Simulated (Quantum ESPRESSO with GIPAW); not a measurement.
# 1H and 17O NMR of CaHClO, calculated

Aim: the magnetic shielding of every site in CaHClO.

Method: DFT, PBEsol, plane-wave PAW (pslibrary 1.0.0 recipes), scalar-relativistic, GIPAW; a patched development version of the program, in Quantum ESPRESSO with GIPAW 8.0dev (patched build).

## (1) The starting structure

Symmetry: P6_3mc, No. 186, hexagonal system. The conventional cell has a = 3.870 Å, b = 3.870 Å, c = 9.810 Å, α = 90.00°, β = 90.00°, γ = 120.00°. Nearest to Ca lie 3 O at 2.33 Å and 3 H at 2.77 Å and 4 Cl at 2.87 to 3.11 Å. Cl has 3 H at 2.68 Å and 4 Ca at 2.87 to 3.11 Å nearest. O has 1 H at 0.98 Å and 3 Ca at 2.33 Å nearest. Nearest to H lie 1 O at 0.98 Å. Farther neighbours and most contacts between anions are not listed.

As a file:

```cif
data_structure
_symmetry_space_group_name_H-M 'P 1'
_symmetry_Int_Tables_number 1
_cell_length_a 3.8698
_cell_length_b 3.8698
_cell_length_c 9.8098
_cell_angle_alpha 90.000
_cell_angle_beta 90.000
_cell_angle_gamma 120.000
_cell_volume 127.23
loop_
_atom_site_label
_atom_site_type_symbol
_atom_site_fract_x
_atom_site_fract_y
_atom_site_fract_z
_atom_site_occupancy
Ca1 Ca 0.66667 0.33333 0.50064 1
Ca2 Ca 0.33333 0.66667 0.00064 1
Cl3 Cl 0.66667 0.33333 0.81765 1
Cl4 Cl 0.33333 0.66667 0.31765 1
O5 O 0.00000 0.00000 0.56670 1
O6 O 0.00000 0.00000 0.06670 1
H7 H 0.00000 0.00000 0.66680 1
H8 H 0.00000 0.00000 0.16680 1
```

The cell is a computed entry of the Materials Project; it need not be the form that is stable at ambient conditions.

This structure had its atoms relaxed beforehand (DFT, PBEsol, plane-wave PAW (pslibrary 1.0.0 recipes), Quantum ESPRESSO with GIPAW), starting from the database entry, since shieldings follow bond lengths closely.

## (2) The SCF step

The shielding is a linear response of the occupied states, which this run provides. It is converged far beyond what an energy needs, since the response uses the wavefunctions themselves. No empty states are asked for: the response is solved without them. The mesh has a spacing of 0.38 Å⁻¹ at most. The PAW files were made with ld1.x from the pslibrary 1.0.0 recipes, with GIPAW reconstruction switched on.

File scf.in:

```
&control
  calculation = 'scf'
  prefix = 'x'
  outdir = './tmp/'
  pseudo_dir = './'
/
&system
  ibrav = 0
  nat = 8
  ntyp = 4
  ecutwfc = 55
  ecutrho = 330
  nbnd = 24
/
&electrons
  conv_thr = 1.0d-10
  mixing_beta = 0.7
  electron_maxstep = 100
/
ATOMIC_SPECIES
  Ca 40.078 Ca.pbesol-spn-kjpaw_psl.1.0.0-gipaw.UPF
  Cl 35.450 Cl.pbesol-n-kjpaw_psl.1.0.0-gipaw.UPF
  O 15.999 O.pbesol-n-kjpaw_psl.1.0.0-gipaw.UPF
  H 1.008 H.pbesol-kjpaw_psl.1.0.0-gipaw.UPF
CELL_PARAMETERS angstrom
  3.86983750 0.00000000 0.00000000
  -1.93491875 3.35137759 0.00000000
  0.00000000 0.00000000 9.80982907
ATOMIC_POSITIONS crystal
  Ca 0.66666667 0.33333333 0.50064004
  Ca 0.33333333 0.66666667 0.00064004
  Cl 0.66666667 0.33333333 0.81765039
  Cl 0.33333333 0.66666667 0.31765039
  O -0.00000000 -0.00000000 0.56670402
  O -0.00000000 -0.00000000 0.06670402
  H 0.00000000 0.00000000 0.66680456
  H -0.00000000 -0.00000000 0.16680456
K_POINTS automatic
  5 5 2 0 0 0
```

Run with:

```
$ mpirun -np 4 pw.x -nk 4 -in scf.in > scf.out
```

Output:

```text
using ibrav=0 with symmetry is DISCOURAGED, use correct ibrav instead

     bravais-lattice index     =            0
     lattice parameter (alat)  =       7.3129  a.u.
     unit-cell volume          =     858.5669 (a.u.)^3
     number of atoms/cell      =            8
     number of atomic types    =            4
     number of electrons       =        48.00
     number of Kohn-Sham states=           24
     kinetic-energy cutoff     =      55.0000  Ry
     charge density cutoff     =     330.0000  Ry
     scf convergence threshold =      1.0E-10
     mixing beta               =       0.7000
     number of iterations used =            8  plain     mixing
     Exchange-correlation= SLA-PW-PSX-PSC
                           (   1   4  10   8   0   0   0)
[...]
Ca               10.00    40.07800     Ca( 1.00)
     Cl                7.00    35.45000     Cl( 1.00)
     O                 6.00    15.99900     O ( 1.00)
     H                 1.00     1.00800     H ( 1.00)

     12 Sym. Ops. (no inversion) found ( 6 have fractional translation)
[...]
number of k points=    10
[...]
Dense  grid:    87035 G-vectors     FFT dimensions: (  45,  45, 108)

     Smooth grid:    47307 G-vectors     FFT dimensions: (  36,  36,  90)

     Check: negative core charge=   -0.000003

     Initial potential from superposition of free atoms

     starting charge      47.9908, renormalised to      48.0000
     Starting wfcs are   34 randomized atomic wfcs

     Self-consistent Calculation

     iteration #  1     ecut=    55.00 Ry     beta= 0.70
     Davidson diagonalization with overlap
     ethr =  1.00E-02,  avg # of iterations =  2.0

     total energy              =    -504.08000186 Ry
     estimated scf accuracy    <       1.39091461 Ry

     iteration #  2     ecut=    55.00 Ry     beta= 0.70
     Davidson diagonalization with overlap
     ethr =  2.90E-03,  avg # of iterations =  7.5

     total energy              =    -504.56980103 Ry
     estimated scf accuracy    <       2.36524042 Ry

     iteration #  3     ecut=    55.00 Ry     beta= 0.70
     Davidson diagonalization with overlap
     ethr =  2.90E-03,  avg # of iterations =  4.8

     total energy              =    -504.77190863 Ry
     estimated scf accuracy    <       0.24810755 Ry

[...]
total energy              =    -505.01567629 Ry
[...]
iteration # 24     ecut=    55.00 Ry     beta= 0.70
     Davidson diagonalization with overlap
     ethr =  3.99E-13,  avg # of iterations =  1.9

     total energy              =    -505.01567629 Ry
     estimated scf accuracy    <          1.2E-10 Ry

     iteration # 25     ecut=    55.00 Ry     beta= 0.70
     Davidson diagonalization with overlap
     ethr =  2.55E-13,  avg # of iterations =  4.9

     End of self-consistent calculation
     [one-electron energies left out]

!    total energy              =    -505.01567629 Ry
     total all-electron energy =     -4864.766567 Ry
     estimated scf accuracy    <          9.9E-12 Ry

     The total energy is the sum of the following terms:
     one-electron contribution =    -104.07080203 Ry
     hartree contribution      =      72.40099625 Ry
     xc contribution           =     -61.84768176 Ry
     ewald contribution        =    -188.09261370 Ry
     one-center paw contrib.   =    -223.40557505 Ry

     convergence has been achieved in  25 iterations
[...]
JOB DONE.
```

It took 1.7 min on 4 MPI ranks of Arm Neoverse N1, shared host; peak memory 0.77 GiB; 6.7 min of CPU time.

It converged in 25 cycles to an estimated accuracy of 1e-11 Ry, on 10 irreducible k-points.

## (3) Shieldings

The job finds the current that a weak uniform field induces (applied as a long wave, q_gipaw) and the field that this current makes at each nucleus. On atoms with p or d valence electrons much of the paramagnetic part arises close to the nucleus, where the PAW partial waves rebuild the true states. pawproj makes the reconstruction use the PAW data sets' own projectors.

File nmr.in:

```
&inputgipaw
  job = 'nmr'
  prefix = 'x'
  tmp_dir = './tmp/'
  restart_mode = 'from_scratch'
  verbosity = 'low'
  q_gipaw = 0.01
  spline_ps = .true.
  conv_threshold = 1.0d-11
  use_nmr_macroscopic_shape = .false.
  pawproj(1) = .true.
  pawproj(2) = .true.
  pawproj(3) = .true.
  pawproj(4) = .true.
/
```

Run with:

```
$ mpirun -np 4 gipaw.x -in nmr.in > nmr.out
```

Output:

```text
[banner, memory and clock lines left out]
[a note of our patched build left out]

     Parallelizing q-star over 1 images

     IMPORTANT: XC functional enforced from input :
     Exchange-correlation= PBESOL
                           (   1   4  10   8   0   0   0)
     Any further DFT definition will be discarded
     Please, verify this is what you really want

     Check: negative core charge=   -0.000003
[...]
projs nearly linearly dependent: l=0  n1,n2= 1, 2  s=  0.99168239
[...]
projs nearly linearly dependent: l=0  n1,n2= 1, 2  s=  0.99970544
[...]
WARNING: some symmetry operations do not permute x, y and z, so the susceptibility and the shape term are
     wrong: all shieldings move alike (in wurtzite BN nosym gave 13 and 6 ppm more at 3 and 6 points an axis).
     Run pw.x with nosym, and raise the mesh until the susceptibility stays

     alpha_pv=     74.5674 eV

     spline_ps is .false., expect some extrapolation errors

     q-space interpolation up to    66.00 Rydberg

     GIPAW job: nmr
     NMR macroscopic correction: no
[...]
Computing the magnetic susceptibility     isolve=0    ethr=  0.1000E-10
     Starting from scratch
     k-point #    1 of    10      pool #  1    cpu time:       2.3
[...]
End of magnetic susceptibility calculation

     f-sum rule (1st term):
           -49.1498          0.0000         -0.0000
             0.0000        -49.1498          0.0000
             0.0000          0.0000        -49.2247

     f-sum rule (2nd term):
            -1.2038          0.0000         -0.0000
             0.0000         -1.2038         -0.0000
            -0.0000          0.0000         -1.1193

     f-sum rule (should be   -50.3444):
           -50.3536          0.0000         -0.0000
             0.0000        -50.3536          0.0000
            -0.0000          0.0000        -50.3440

[... susceptibilities left out ...]
     Contributions to the NMR chemical shifts: -------------------------------

     Macroscopic shape contribution in ppm:                    0.00
             0.0000          0.0000          0.0000
             0.0000          0.0000          0.0000
             0.0000          0.0000          0.0000

     Core contribution in ppm:

     Atom  1  Ca  pos: (  0.500000  0.288675  1.269095)  core sigma:        1264.01
     Atom  2  Ca  pos: ( -0.000000  0.577350  0.001622)  core sigma:        1264.01
     Atom  3  Cl  pos: (  0.500000  0.288675  2.072700)  core sigma:        1049.87
     Atom  4  Cl  pos: ( -0.000000  0.577350  0.805227)  core sigma:        1049.87
     Atom  5  O   pos: (  0.000000  0.000000  1.436564)  core sigma:         270.50
     Atom  6  O   pos: (  0.000000  0.000000  0.169091)  core sigma:         270.50
     Atom  7  H   pos: (  0.000000  0.000000  1.690314)  core sigma:           0.00
     Atom  8  H   pos: (  0.000000  0.000000  0.422841)  core sigma:           0.00

     Bare contribution in ppm:

     Atom  1  Ca  pos: (  0.500000  0.288675  1.269095)  bare sigma:          87.85
[...]
Atom  2  Ca  pos: ( -0.000000  0.577350  0.001622)  bare sigma:          87.85
[...]
Atom  3  Cl  pos: (  0.500000  0.288675  2.072700)  bare sigma:          69.50
[...]
Atom  4  Cl  pos: ( -0.000000  0.577350  0.805227)  bare sigma:          69.50
[...]
Atom  5  O   pos: (  0.000000  0.000000  1.436564)  bare sigma:          20.71
[...]
Atom  6  O   pos: (  0.000000  0.000000  0.169091)  bare sigma:          20.71
[...]
Atom  7  H   pos: (  0.000000  0.000000  1.690314)  bare sigma:          16.52
[...]
Atom  8  H   pos: (  0.000000  0.000000  0.422841)  bare sigma:          16.52
[...]
Diamagnetic contribution in ppm:

     Atom  1  Ca  pos: (  0.500000  0.288675  1.269095)  dia sigma:          -3.46
[...]
Atom  2  Ca  pos: ( -0.000000  0.577350  0.001622)  dia sigma:          -3.46
[...]
Atom  3  Cl  pos: (  0.500000  0.288675  2.072700)  dia sigma:          -7.95
[...]
Atom  4  Cl  pos: ( -0.000000  0.577350  0.805227)  dia sigma:          -7.95
[...]
Atom  5  O   pos: (  0.000000  0.000000  1.436564)  dia sigma:          17.78
[...]
Atom  6  O   pos: (  0.000000  0.000000  0.169091)  dia sigma:          17.78
[...]
Atom  7  H   pos: (  0.000000  0.000000  1.690314)  dia sigma:           1.00
[...]
Atom  8  H   pos: (  0.000000  0.000000  0.422841)  dia sigma:           1.00
[...]
Paramagnetic contribution in ppm:

     Atom  1  Ca  pos: (  0.500000  0.288675  1.269095)  para sigma:        -586.36
[...]
Atom  2  Ca  pos: ( -0.000000  0.577350  0.001622)  para sigma:        -586.36
[...]
Atom  3  Cl  pos: (  0.500000  0.288675  2.072700)  para sigma:        -464.46
[...]
Atom  4  Cl  pos: ( -0.000000  0.577350  0.805227)  para sigma:        -464.46
[...]
Atom  5  O   pos: (  0.000000  0.000000  1.436564)  para sigma:         -12.45
[...]
Atom  6  O   pos: (  0.000000  0.000000  0.169091)  para sigma:         -12.45
[...]
Atom  7  H   pos: (  0.000000  0.000000  1.690314)  para sigma:           0.00
[...]
Atom  8  H   pos: (  0.000000  0.000000  0.422841)  para sigma:           0.00
[...]
Paramagnetic US occ-occ contribution in ppm:

     Atom  1  Ca  pos: (  0.500000  0.288675  1.269095)  para_oo sigma:          -1.52
[...]
Atom  2  Ca  pos: ( -0.000000  0.577350  0.001622)  para_oo sigma:          -1.52
[...]
Atom  3  Cl  pos: (  0.500000  0.288675  2.072700)  para_oo sigma:           0.65
[...]
Atom  4  Cl  pos: ( -0.000000  0.577350  0.805227)  para_oo sigma:           0.65
[...]
Atom  5  O   pos: (  0.000000  0.000000  1.436564)  para_oo sigma:           0.80
[...]
Atom  6  O   pos: (  0.000000  0.000000  0.169091)  para_oo sigma:           0.80
[...]
Atom  7  H   pos: (  0.000000  0.000000  1.690314)  para_oo sigma:           0.00
[...]
Atom  8  H   pos: (  0.000000  0.000000  0.422841)  para_oo sigma:           0.00
[...]
Paramagnetic US L_R Q_R contribution in ppm:

     Atom  1  Ca  pos: (  0.500000  0.288675  1.269095)  para_lq sigma:         270.26
[...]
Atom  2  Ca  pos: ( -0.000000  0.577350  0.001622)  para_lq sigma:         270.26
[...]
Atom  3  Cl  pos: (  0.500000  0.288675  2.072700)  para_lq sigma:         149.97
[...]
Atom  4  Cl  pos: ( -0.000000  0.577350  0.805227)  para_lq sigma:         149.97
[...]
Atom  5  O   pos: (  0.000000  0.000000  1.436564)  para_lq sigma:        -212.79
[...]
Atom  6  O   pos: (  0.000000  0.000000  0.169091)  para_lq sigma:        -212.79
[...]
Atom  7  H   pos: (  0.000000  0.000000  1.690314)  para_lq sigma:           0.00
[...]
Atom  8  H   pos: (  0.000000  0.000000  0.422841)  para_lq sigma:           0.00
[...]
Total NMR chemical shifts in ppm: ---------------------------------------
     (adopting the Simpson convention for anisotropy and asymmetry)-----------

     Atom  1  Ca  pos: (  0.500000  0.288675  1.269095)  Total sigma:        1030.78
          1061.8058          0.0000         -0.0000
             0.0000       1061.8058          0.0000
            -0.0000          0.0000        968.7323

     Ca      1    anisotropy:    -93.07    eta:    0.0000
[...]
Atom  2  Ca  pos: ( -0.000000  0.577350  0.001622)  Total sigma:        1030.78
[... its tensor is left out ...]
     Atom  3  Cl  pos: (  0.500000  0.288675  2.072700)  Total sigma:         797.58
           781.1012          0.0000          0.0000
             0.0000        781.1012         -0.0000
            -0.0000          0.0000        830.5491

     Cl      3    anisotropy:     49.45    eta:    0.0000
[...]
Atom  4  Cl  pos: ( -0.000000  0.577350  0.805227)  Total sigma:         797.58
[... its tensor is left out ...]
     Atom  5  O   pos: (  0.000000  0.000000  1.436564)  Total sigma:          84.55
           148.2774         -0.0000         -0.0000
            -0.0000        148.2774          0.0000
             0.0000          0.0000        -42.8940

     O       5    anisotropy:   -191.17    eta:    0.0000
[...]
Atom  6  O   pos: (  0.000000  0.000000  0.169091)  Total sigma:          84.55
[... its tensor is left out ...]
     Atom  7  H   pos: (  0.000000  0.000000  1.690314)  Total sigma:          17.52
            14.1774         -0.0000         -0.0000
            -0.0000         14.1774          0.0000
            -0.0000          0.0000         24.2140

     H       7    anisotropy:     10.04    eta:    0.0000
[...]
Atom  8  H   pos: (  0.000000  0.000000  0.422841)  Total sigma:          17.52
[... its tensor is left out ...]
```

Wall time 7.2 min (4 MPI ranks); peak memory 0.48 GiB; 29 min of CPU time.

The f-sum rule is met to 0.0092 of 50.3 (0.02 %). Converged shieldings require that this miss be small, but a small miss does not prove them. gipaw.x warns that with these symmetry operations the susceptibility and the shape term are unreliable; the other terms are not touched.

From the symmetric part of each tensor, with principal values σ11 ≤ σ22 ≤ σ33: σ_iso is their mean, the span is σ33 − σ11 and the skew 3(σ_iso − σ22)/span. (gipaw.x prints an anisotropy in another convention.)

```csv
site,atom no.,atoms in cell,σ_iso (ppm),span (ppm),skew
Ca,1,2,1031,93,-1.00
Cl,3,2,797.6,49.4,1.00
O,5,2,84.6,191.2,-1.00
H,7,2,17.52,10.04,1.00
```

The macroscopic shape term is switched off. For a spherical sample the valence susceptibility of this run would add about 8 ppm to every site, a rough estimate, since the susceptibility converges slowly and lacks part of the PAW terms, above all in hexagonal and trigonal cells. Differences within the crystal don't depend on it, but shieldings of different compounds can't be compared to better than a few ppm without it.

An axis of order three or more runs through Ca, Cl, O and H, so two principal values coincide and the skew is ±1. In this run the largest span is that of O (site symmetry 3m), with principal values -42.9, 148.3 and 148.3 ppm. On O the least shielded direction lies along its short bond to H. On H the most shielded direction lies along its short bond to O.

17O, 43Ca and 35Cl also have a quadrupolar coupling here. It is not given: on PAW files the efg job of this gipaw.x leaves out the augmentation charge of neighbouring atoms and can miss by tens of per cent.

## (4) NMR parameters by site

A shielding is counted from the bare nucleus and a shift from a reference compound, with the opposite sign. A fitted line does better than one reference, as its slope takes up part of the functional's error. For ¹H and ⁷Li, with little paramagnetic shielding, slope and scatter come mostly from geometry, vibration and the shape term.

Shifts follow from reference lines fitted to measured solids with this functional and these files. 1H: δ = (29.71 − σ) / 1.204, zero at TMS, fitted to 11 measured values, from Ca(BH4)2, Ca(OH)2, CsH2PO4, LiBH4, LiH, MgH2, NaH, NaOH and NH4H2PO4, with a scatter of 0.61 ppm r.m.s., with σ taken with the shape term of a sphere (8.4 ppm here). Kinds of site that fitted badly were split off after the misses were seen, so the scatter is that of the points kept.

Covalently bonded atoms count as neighbours within 1.18 times the sum of their radii. Otherwise a cation's neighbours lie within 1.2 times its shortest bond (1.3 for large cations, each anion's radius taken off where they differ), and an anion's are the cations that count it.

```csv
site,atom no.,atoms in cell,surroundings,bonds (Å),δ_iso (ppm)
Ca,1,2,CaO3Cl4,2.33 to 3.11,-
Cl,3,2,bound to Ca4,2.87 to 3.11,-
O,5,2,hydroxyl; 4 neighbours,0.98 to 2.33,-
H,7,2,bound to O,0.982,3.11
```

Simulated spectrum, 1H MAS at 62.5 kHz, 23.5 T (1000.6 MHz), lines broadened by 0.5 ppm; rigid lattice, with dipolar and J couplings left out: a single narrow line at 3.11 ppm.

## (5) Cost against result

Each row names what was changed: another mesh tests the sampling of the zone; the other centring of the mesh tests the sampling.

Changes of σ_iso (ppm) against the run above (PBEsol, cutoffs 55 and 330 Ry, mesh 5×5×2, 35 min). Times are CPU times of pw.x and gipaw.x together, on 4 MPI ranks of Arm Neoverse N1, shared host; on a shared host they are rough.

```csv
run,CPU time,f-sum miss,Ca,Cl,O,H
mesh 6×6×2,48 min,0.0013,+0.4,+1.8,+0.5,+0.01
mesh shifted,36 min,0.0037,+0.7,+3.3,+0.9,+0.01
```

The largest move is +3.3 ppm, on Cl, from mesh shifted.

## (6) What came out

| Item | Value |
| --- | --- |
| 1H shift | 3.11 ppm |
| 17O shielding without shape term | 84.6 ppm |
| 43Ca shielding without shape term | 1031 ppm |
| 35Cl shielding without shape term | 797.6 ppm |

1H has one site (bound to O), with isotropic shift 3.11 ppm. Going to mesh 6×6×2 changes no isotropic shielding by more than 1.8 ppm, a first measure of the error left in that respect. A higher cutoff was not carried through on these files. Semilocal functionals place the empty 3d states of Ca too low, which is known to deshield neighbouring O too much. Hydrogen's values are less sure: spans of ¹H carry errors of some ppm on PAW files, the bulk susceptibility matters on its narrow scale, and it is treated as a fixed classical nucleus at 0 K. This build of gipaw.x prints that it is not audited and that its numbers are no references by themselves. It also reports spline_ps as false although the input sets it; why was not traced. The sphere term behind these shifts is unreliable in hexagonal and trigonal cells, by up to a few ppm.

[Banner, clock, file and message-heading lines were taken out of the pw.x and gipaw.x logs.]

[Logs are printed without paths, hosts, clocks, repeated set-up lines and the standing remarks that a program may print on its own settings, such as how far it seeks lower states.]

[Hosts, paths, dates, database ids (printed as entryN), source tags and the programs' standing remarks are cut or masked in the printed files.]

[Where no reference line passes its bar on scatter, no shift is given, so a measured shift of this compound may stand uncompared.]
